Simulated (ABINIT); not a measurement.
An input for ABINIT 10.8.3.22 (patched build) (LiBH4 (F-43m)):

```
acell 3*1.0 Angstrom
rprim 
  0.000000000000 2.855319000000 2.855319000000
  2.855319000000 0.000000000000 2.855319000000
  2.855319000000 2.855319000000 -0.000000000000
ntypat 3
znucl 3 5 1
natom 6
typat 1 2 3 3 3 3
xred 
  0.000000000000 0.000000000000 0.000000000000
  0.500000000000 0.500000000000 0.500000000000
  0.376786667500 0.376786667500 0.376786667500
  0.869639997500 0.376786667500 0.376786667500
  0.376786667500 0.376786667500 0.869639997500
  0.376786667500 0.869639997500 0.376786667500
pp_dirpath "pseudos"
pseudos "Li.upf, B.upf, H.upf"
ecut 34
ngkpt 4 4 4
nshiftk 1
shiftk 0 0 0
kptopt 1
chksymbreak 0
istwfk *1
occopt 1
irdwfk 1
optdriver 3
nband 170
ecuteps 6
inclvkb 2
awtr 1
symchi 1
gwcalctyp 1
nfreqre 0
nfreqim 8
gwrpacorr 1
indata_prefix "in"
outdata_prefix "out"
tmpdata_prefix "tmp"
```

```sh
abinit run.abi > log
```

Question: Estimate wall time and host memory on 1 MPI rank of Arm Neoverse V1, shared host.

It took 2.6 min; on shared hardware allow 78 s to 5.2 min. Peak host memory was 0.7 GiB.

[Paths, hosts, dates, memory and timing lines, banners, echoed tables and standing remarks are left out of the program output.]

[Logs are printed without paths, hosts, clocks, repeated set-up lines and the standing remarks that a program may print on its own settings, such as how far it seeks lower states.]

[Runs of the session that timed out or met a known fault of the program may be left out.]

[Hosts, paths, dates, database ids (printed as entryN), source tags and the programs' standing remarks are cut or masked in the printed files.]

[G0W0 gaps are taken among the corrected bands and points alone; a level outside them can change the order at an edge.]

[Where the unnamed code stands beside ABINIT at settings called matched, ABINIT's density can come from a denser mesh and the files from another edition; pairs whose starting gaps differed by over 0.03 eV were left out, so agreement reads better than it is.]
